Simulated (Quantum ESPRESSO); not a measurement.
**MnSb: magnetism against volume**

How does volume change the magnetic state of MnSb?

Program: Quantum ESPRESSO 7.5. Level of theory: PBE; plane waves with GBRV 1.5 PBE potentials, no spin-orbit coupling. Results are calculated unless marked as measured.

### 1. The starting structure

The structure is hexagonal, space group P6_3/mmc (No. 194). The conventional cell has a = 4.140 Å, b = 4.140 Å, c = 5.790 Å, α = 90.00°, β = 90.00°, γ = 120.00°. Nearest to Mn lie 6 Sb at 2.79 Å and 2 Mn at 2.90 Å. Nearest to Sb lie 6 Mn at 2.79 Å. Farther neighbours are not listed.

The cell comes from the Crystallography Open Database.

### 2. Volume 0.92, ferro ++

All lengths scale alike; the factor is that of the volume. Atoms keep their fractional places. Seeded atoms are those given a starting moment.

File pw.in:

```
&CONTROL
  calculation = 'scf'
  prefix = 'pwscf'
  outdir = './tmp'
  pseudo_dir = './pseudo'
  disk_io = 'nowf'
  tprnfor = .true.
  tstress = .true.
/
&SYSTEM
  ibrav = 0
  nat = 4
  ntyp = 2
  ecutwfc = 40
  ecutrho = 280
  nbnd = 43
  occupations = 'smearing'
  smearing = 'fd'
  degauss = 0.00367493
  nspin = 2
  starting_magnetization(1) = 0.2333
  starting_magnetization(2) = 0
/
&ELECTRONS
  conv_thr = 8d-09
  electron_maxstep = 150
  mixing_beta = 0.3
/
ATOMIC_SPECIES
Mn     54.9380 mn_pbe_v1.5.uspp.F.UPF
Sb    121.7600 sb_pbe_v1.4.uspp.F.UPF
CELL_PARAMETERS bohr
   7.6090157656    0.0000000000    0.0000000000
  -3.8045078828    6.5896009508    0.0000000000
   0.0000000000    0.0000000000   10.6415945127
ATOMIC_POSITIONS crystal
Mn      0.0000000000    0.0000000000    0.0000000000
Mn      0.0000000000    0.0000000000    0.5000000000
Sb      0.3333333333    0.6666666667    0.2500000000
Sb      0.6666666667    0.3333333333    0.7500000000
K_POINTS automatic
8 8 8 0 0 0
```

Started as:

```bash
> OMP_NUM_THREADS=1 mpirun -n 2 pw.x -nk 2 -in pw.in > pw.out
```

The log of the run:

```text
Program PWSCF v.7.5 starts

     Message from routine setup:
     using ibrav=0 with symmetry is DISCOURAGED, use correct ibrav instead

     K-points division:     npool     =       2
     Subspace diagonalization in iterative solution of the eigenvalue problem:

     bravais-lattice index     =            0
     lattice parameter (alat)  =       7.6090  a.u.
     unit-cell volume          =     533.5736 (a.u.)^3
     number of atoms/cell      =            4
     number of atomic types    =            2
     number of electrons       =        60.00
     number of Kohn-Sham states=           43
     kinetic-energy cutoff     =      40.0000  Ry
     charge density cutoff     =     280.0000  Ry
     scf convergence threshold =      8.0E-09
     mixing beta               =       0.3000
     number of iterations used =            8  plain     mixing
     Exchange-correlation=  SLA  PW   PBX  PBC
                           (   1   4   3   4   0   0   0)

     celldm(1)=   7.609016  celldm(2)=   0.000000  celldm(3)=   0.000000
     celldm(4)=   0.000000  celldm(5)=   0.000000  celldm(6)=   0.000000

     crystal axes: (cart. coord. in units of alat)
               a(1) = (   1.000000   0.000000   0.000000 )
               a(2) = (  -0.500000   0.866025   0.000000 )
               a(3) = (   0.000000   0.000000   1.398551 )

     reciprocal axes: (cart. coord. in units 2 pi/alat)
               b(1) = (  1.000000  0.577350 -0.000000 )
               b(2) = (  0.000000  1.154701  0.000000 )
               b(3) = (  0.000000 -0.000000  0.715026 )

     PseudoPot. # 1 for Mn read from file:
     mn_pbe_v1.5.uspp.F.UPF
     Pseudo is Ultrasoft + core correction, Zval = 15.0

     PseudoPot. # 2 for Sb read from file:
     sb_pbe_v1.4.uspp.F.UPF
     Pseudo is Ultrasoft + core correction, Zval = 15.0

     atomic species   valence    mass     pseudopotential
     Mn               15.00    54.93800     Mn( 1.00)
     Sb               15.00   121.76000     Sb( 1.00)

     Starting magnetic structure
     atomic species   magnetization
     Mn              0.233
     Sb              0.000

     24 Sym. Ops., with inversion, found (12 have fractional translation)

   Cartesian axes

     site n.     atom                  positions (alat units)
         1        Mn     tau(   1) = (   0.0000000   0.0000000   0.0000000  )
         2        Mn     tau(   2) = (   0.0000000   0.0000000   0.6992754  )
         3        Sb     tau(   3) = (  -0.0000000   0.5773503   0.3496377  )
         4        Sb     tau(   4) = (   0.5000000   0.2886751   1.0489130  )

     number of k points=    50  Fermi-Dirac smearing, width (Ry)=  0.0037
                       cart. coord. in units 2pi/alat
        k(    1) = (   0.0000000   0.0000000   0.0000000), wk =   0.0019531
        k(    2) = (   0.0000000   0.0000000   0.0893782), wk =   0.0039062
        k(    3) = (   0.0000000   0.0000000   0.1787565), wk =   0.0039062
        k(    4) = (   0.0000000   0.0000000   0.2681347), wk =   0.0039062
        k(    5) = (   0.0000000   0.0000000  -0.3575130), wk =   0.0019531
        [... 45 further k-points ...]

     Dense  grid:    42243 G-vectors     FFT dimensions: (  45,  45,  60)

     Smooth grid:    18295 G-vectors     FFT dimensions: (  32,  32,  48)

     Check: negative core charge=   -0.000031
     Generating pointlists ...
     new r_m :   0.2784 (alat units)  2.1185 (a.u.) for type    1
     new r_m :   0.2784 (alat units)  2.1185 (a.u.) for type    2

     Initial potential from superposition of free atoms

     starting charge      56.9998, renormalised to      60.0000
     Starting wfcs are   44 randomized atomic wfcs

     Self-consistent Calculation

     iteration #  1     ecut=    40.00 Ry     beta= 0.30
     Davidson diagonalization with overlap
     ethr =  1.00E-02,  avg # of iterations =  5.8

     total energy              =    -789.77715536 Ry
     estimated scf accuracy    <      10.10179026 Ry

     total magnetization       =     4.22 Bohr mag/cell
     absolute magnetization    =     4.52 Bohr mag/cell

     iteration #  2     ecut=    40.00 Ry     beta= 0.30
     Davidson diagonalization with overlap
     ethr =  1.00E-02,  avg # of iterations =  3.1

     total energy              =    -790.75529258 Ry
     estimated scf accuracy    <      11.45242480 Ry

     total magnetization       =     2.49 Bohr mag/cell
     absolute magnetization    =     3.13 Bohr mag/cell

     [... further iterations left out ...]

     iteration # 12     ecut=    40.00 Ry     beta= 0.30
     Davidson diagonalization with overlap
     ethr =  1.62E-09,  avg # of iterations =  2.5

     total energy              =    -792.32420385 Ry
     estimated scf accuracy    <       0.00000002 Ry

     total magnetization       =     6.22 Bohr mag/cell
     absolute magnetization    =     7.02 Bohr mag/cell

     iteration # 13     ecut=    40.00 Ry     beta= 0.30
     Davidson diagonalization with overlap
     ethr =  3.42E-11,  avg # of iterations =  2.3

     Magnetic moment per site  (integrated on atomic sphere of radius R)
     atom   1 (R=0.278)  charge= 13.6831  magn=  3.1687
     atom   2 (R=0.278)  charge= 13.6831  magn=  3.1687
     atom   3 (R=0.278)  charge= 12.3168  magn= -0.1089
     atom   4 (R=0.278)  charge= 12.3168  magn= -0.1089

     End of self-consistent calculation

     Number of k-points >= 100: set verbosity='high' to print the bands.

     the Fermi energy is    13.6129 ev

!    total energy              =    -792.32420392 Ry
     estimated scf accuracy    <          2.8E-09 Ry
     smearing contrib. (-TS)   =      -0.00161650 Ry
     internal energy E=F+TS    =    -792.32258742 Ry

     The total energy is F=E-TS. E is the sum of the following terms:
     one-electron contribution =    -376.50093148 Ry
     hartree contribution      =     220.74989132 Ry
     xc contribution           =    -141.61181835 Ry
     ewald contribution        =    -494.95972892 Ry

     total magnetization       =     6.22 Bohr mag/cell
     absolute magnetization    =     7.02 Bohr mag/cell

     convergence has been achieved in  13 iterations

     Forces acting on atoms (cartesian axes, Ry/au):

     atom    1 type  1   force =    -0.00000000   -0.00000000   -0.00000000
     atom    2 type  1   force =     0.00000000    0.00000000    0.00000000
     atom    3 type  2   force =     0.00000000    0.00000000    0.00000000
     atom    4 type  2   force =     0.00000000   -0.00000000    0.00000000

     Total force =     0.000000     Total SCF correction =     0.000000

     Computing stress (Cartesian axis) and pressure

          total   stress  (Ry/bohr**3)                   (kbar)     P=       20.55
   0.00017714   0.00000000   0.00000000           26.06        0.00        0.00
  -0.00000000   0.00017714   0.00000000           -0.00       26.06        0.00
   0.00000000   0.00000000   0.00006481            0.00        0.00        9.53

=------------------------------------------------------------------------------=
   JOB DONE.
=------------------------------------------------------------------------------=
```

Run time: 49 s. Hardware: 2 MPI ranks of AMD EPYC 9R45, shared host; peak memory 0.45 GiB.

Spin moment in the atom's sphere by atom:

```
atom  spin moment in the atom's sphere (μB)
 Mn1                                   3.17
 Mn2                                   3.17
 Sb3                                  -0.11
 Sb4                                  -0.11
```

Read from the output:

* smearing term TS: 0.02199 eV
* pressure: 2.055 GPa
* magnetization: 6.221 μB
* absolute magnetization: 7.022 μB
* final state: ferromagnetic

### 3. Volume 0.92, antiferro +-

Changes to pw.in since step 2:

```diff
@@ -12,6 +12,6 @@
   nat = 4
-  ntyp = 2
+  ntyp = 3
   ecutwfc = 40
   ecutrho = 280
-  nbnd = 43
+  nbnd = 39
   occupations = 'smearing'
@@ -21,3 +21,4 @@
   starting_magnetization(1) = 0.2333
-  starting_magnetization(2) = 0
+  starting_magnetization(2) = -0.2333
+  starting_magnetization(3) = 0
 /
@@ -29,3 +30,4 @@
 ATOMIC_SPECIES
-Mn     54.9380 mn_pbe_v1.5.uspp.F.UPF
+Mn1    54.9380 mn_pbe_v1.5.uspp.F.UPF
+Mn2    54.9380 mn_pbe_v1.5.uspp.F.UPF
 Sb    121.7600 sb_pbe_v1.4.uspp.F.UPF
@@ -36,4 +38,4 @@
 ATOMIC_POSITIONS crystal
-Mn      0.0000000000    0.0000000000    0.0000000000
-Mn      0.0000000000    0.0000000000    0.5000000000
+Mn1     0.0000000000    0.0000000000    0.0000000000
+Mn2     0.0000000000    0.0000000000    0.5000000000
 Sb      0.3333333333    0.6666666667    0.2500000000
```

The log of the run:

```text
     [... lines left out ...]
Program PWSCF v.7.5 starts
     [... lines left out ...]
     number of atoms/cell      =            4
     [... lines left out ...]
     number of electrons       =        60.00
     number of Kohn-Sham states=           39
     kinetic-energy cutoff     =      40.0000  Ry
     charge density cutoff     =     280.0000  Ry
     scf convergence threshold =      8.0E-09
     [... lines left out ...]
     12 Sym. Ops., with inversion, found
     [... lines left out ...]
     number of k points=    65  Fermi-Dirac smearing, width (Ry)=  0.0037
     [... lines left out ...]
     iteration # 15     ecut=    40.00 Ry     beta= 0.30
     [... lines left out ...]
     Magnetic moment per site  (integrated on atomic sphere of radius R)
     atom   1 (R=0.278)  charge= 13.6869  magn=  3.0879
     atom   2 (R=0.278)  charge= 13.6869  magn= -3.0880
     atom   3 (R=0.278)  charge= 12.3127  magn= -0.0000
     atom   4 (R=0.278)  charge= 12.3127  magn= -0.0000
     [... lines left out ...]
     the Fermi energy is    13.5213 ev
!    total energy              =    -792.30888789 Ry
     estimated scf accuracy    <          3.3E-09 Ry
     smearing contrib. (-TS)   =      -0.00255172 Ry
     [... lines left out ...]
     total magnetization       =    -0.00 Bohr mag/cell
     absolute magnetization    =     6.73 Bohr mag/cell
     convergence has been achieved in  15 iterations
     [... lines left out ...]
     Total force =     0.000028     Total SCF correction =     0.000057
     [... lines left out ...]
          total   stress  (Ry/bohr**3)                   (kbar)     P=       16.86
     [... lines left out ...]
```

Elapsed: 65 s, on 2 MPI ranks; peak memory 0.48 GiB; 2.1 min of CPU time.

Spin moment in the atom's sphere by atom:

```
atom  spin moment in the atom's sphere (μB)
 Mn1                                   3.09
 Mn2                                  -3.09
 Sb3                                   0.00
 Sb4                                   0.00
```

Numbers from this step:

| Property | Result |
| --- | --- |
| smearing term TS | 0.03472 eV |
| pressure | 1.686 GPa |
| magnetization | 0 μB |
| absolute magnetization | 6.734 μB |
| final state | antiferromagnetic |

### 4. Volume 0.92, no spin polarisation

File pw.in:

```
&CONTROL
  calculation = 'scf'
  prefix = 'pwscf'
  outdir = './tmp'
  pseudo_dir = './pseudo'
  disk_io = 'nowf'
  tprnfor = .true.
  tstress = .true.
/
&SYSTEM
  ibrav = 0
  nat = 4
  ntyp = 2
  ecutwfc = 40
  ecutrho = 280
  nbnd = 39
  occupations = 'smearing'
  smearing = 'fd'
  degauss = 0.00367493
/
&ELECTRONS
  conv_thr = 8d-09
  electron_maxstep = 150
  mixing_beta = 0.3
/
ATOMIC_SPECIES
Mn     54.9380 mn_pbe_v1.5.uspp.F.UPF
Sb    121.7600 sb_pbe_v1.4.uspp.F.UPF
CELL_PARAMETERS bohr
   7.6090157656    0.0000000000    0.0000000000
  -3.8045078828    6.5896009508    0.0000000000
   0.0000000000    0.0000000000   10.6415945127
ATOMIC_POSITIONS crystal
Mn      0.0000000000    0.0000000000    0.0000000000
Mn      0.0000000000    0.0000000000    0.5000000000
Sb      0.3333333333    0.6666666667    0.2500000000
Sb      0.6666666667    0.3333333333    0.7500000000
K_POINTS automatic
8 8 8 0 0 0
```

The log of the run:

```text
     [... lines left out ...]
Program PWSCF v.7.5 starts
     [... lines left out ...]
     number of atoms/cell      =            4
     [... lines left out ...]
     number of electrons       =        60.00
     number of Kohn-Sham states=           39
     kinetic-energy cutoff     =      40.0000  Ry
     charge density cutoff     =     280.0000  Ry
     scf convergence threshold =      8.0E-09
     [... lines left out ...]
     24 Sym. Ops., with inversion, found (12 have fractional translation)
     [... lines left out ...]
     number of k points=    50  Fermi-Dirac smearing, width (Ry)=  0.0037
     [... lines left out ...]
     iteration # 12     ecut=    40.00 Ry     beta= 0.30
     [... lines left out ...]
     the Fermi energy is    13.0522 ev
!    total energy              =    -792.21488331 Ry
     estimated scf accuracy    <          1.6E-09 Ry
     smearing contrib. (-TS)   =      -0.00600890 Ry
     [... lines left out ...]
     convergence has been achieved in  12 iterations
     [... lines left out ...]
     Total force =     0.000000     Total SCF correction =     0.000000
     [... lines left out ...]
          total   stress  (Ry/bohr**3)                   (kbar)     P=     -109.51
     [... lines left out ...]
```

Elapsed: 24 s, on 2 MPI ranks; peak memory 0.34 GiB; 48 s of CPU time.

Numbers from this step:

```
smearing term TS : 0.08176 eV
pressure         : -10.95 GPa
final state      : non-magnetic (no spin polarisation)
```

### 5. Volume 1.08, ferro ++

Changes to pw.in since step 4:

```diff
@@ -15,3 +15,3 @@
   ecutrho = 280
-  nbnd = 39
+  nbnd = 43
   occupations = 'smearing'
@@ -19,2 +19,5 @@
   degauss = 0.00367493
+  nspin = 2
+  starting_magnetization(1) = 0.2333
+  starting_magnetization(2) = 0
 /
@@ -29,5 +32,5 @@
 CELL_PARAMETERS bohr
-   7.6090157656    0.0000000000    0.0000000000
-  -3.8045078828    6.5896009508    0.0000000000
-   0.0000000000    0.0000000000   10.6415945127
+   8.0267633678    0.0000000000    0.0000000000
+  -4.0133816839    6.9513809867    0.0000000000
+   0.0000000000    0.0000000000   11.2258357245
 ATOMIC_POSITIONS crystal
```

The log of the run:

```text
     [... lines left out ...]
Program PWSCF v.7.5 starts
     [... lines left out ...]
     number of atoms/cell      =            4
     [... lines left out ...]
     number of electrons       =        60.00
     number of Kohn-Sham states=           43
     kinetic-energy cutoff     =      40.0000  Ry
     charge density cutoff     =     280.0000  Ry
     scf convergence threshold =      8.0E-09
     [... lines left out ...]
     24 Sym. Ops., with inversion, found (12 have fractional translation)
     [... lines left out ...]
     number of k points=    50  Fermi-Dirac smearing, width (Ry)=  0.0037
     [... lines left out ...]
     iteration # 13     ecut=    40.00 Ry     beta= 0.30
     [... lines left out ...]
     Magnetic moment per site  (integrated on atomic sphere of radius R)
     atom   1 (R=0.278)  charge= 13.7367  magn=  3.6855
     atom   2 (R=0.278)  charge= 13.7367  magn=  3.6855
     atom   3 (R=0.278)  charge= 12.6185  magn= -0.1460
     atom   4 (R=0.278)  charge= 12.6185  magn= -0.1460
     [... lines left out ...]
     the Fermi energy is    11.0026 ev
!    total energy              =    -792.30921109 Ry
     estimated scf accuracy    <          6.5E-09 Ry
     smearing contrib. (-TS)   =      -0.00141283 Ry
     [... lines left out ...]
     total magnetization       =     7.15 Bohr mag/cell
     absolute magnetization    =     8.13 Bohr mag/cell
     convergence has been achieved in  13 iterations
     [... lines left out ...]
     Total force =     0.000000     Total SCF correction =     0.000000
     [... lines left out ...]
          total   stress  (Ry/bohr**3)                   (kbar)     P=      -58.10
     [... lines left out ...]
```

The job ended after 60 s (2 MPI ranks; peak memory 0.45 GiB; 2 min of CPU time).

Numbers from this step:

| Property | Result |
| --- | --- |
| smearing term TS | 0.01922 eV |
| pressure | -5.81 GPa |
| magnetization | 7.146 μB |
| absolute magnetization | 8.134 μB |
| final state | ferromagnetic |
| largest moment | 3.685 μB |

(Continued in part 2 of 2.)

[Logs and program files are shortened in this print: banners, set-up blocks, solver, clock and traceback lines can be left out without a mark of their own.]

[Logs are printed without paths, hosts, clocks, repeated set-up lines and the standing remarks that a program may print on its own settings, such as how far it seeks lower states.]

[Hosts, paths, dates, database ids (printed as entryN), source tags and the programs' standing remarks are cut or masked in the printed files.]

[Where a cell is said to come from a database of computed structures, the database is the Materials Project.]
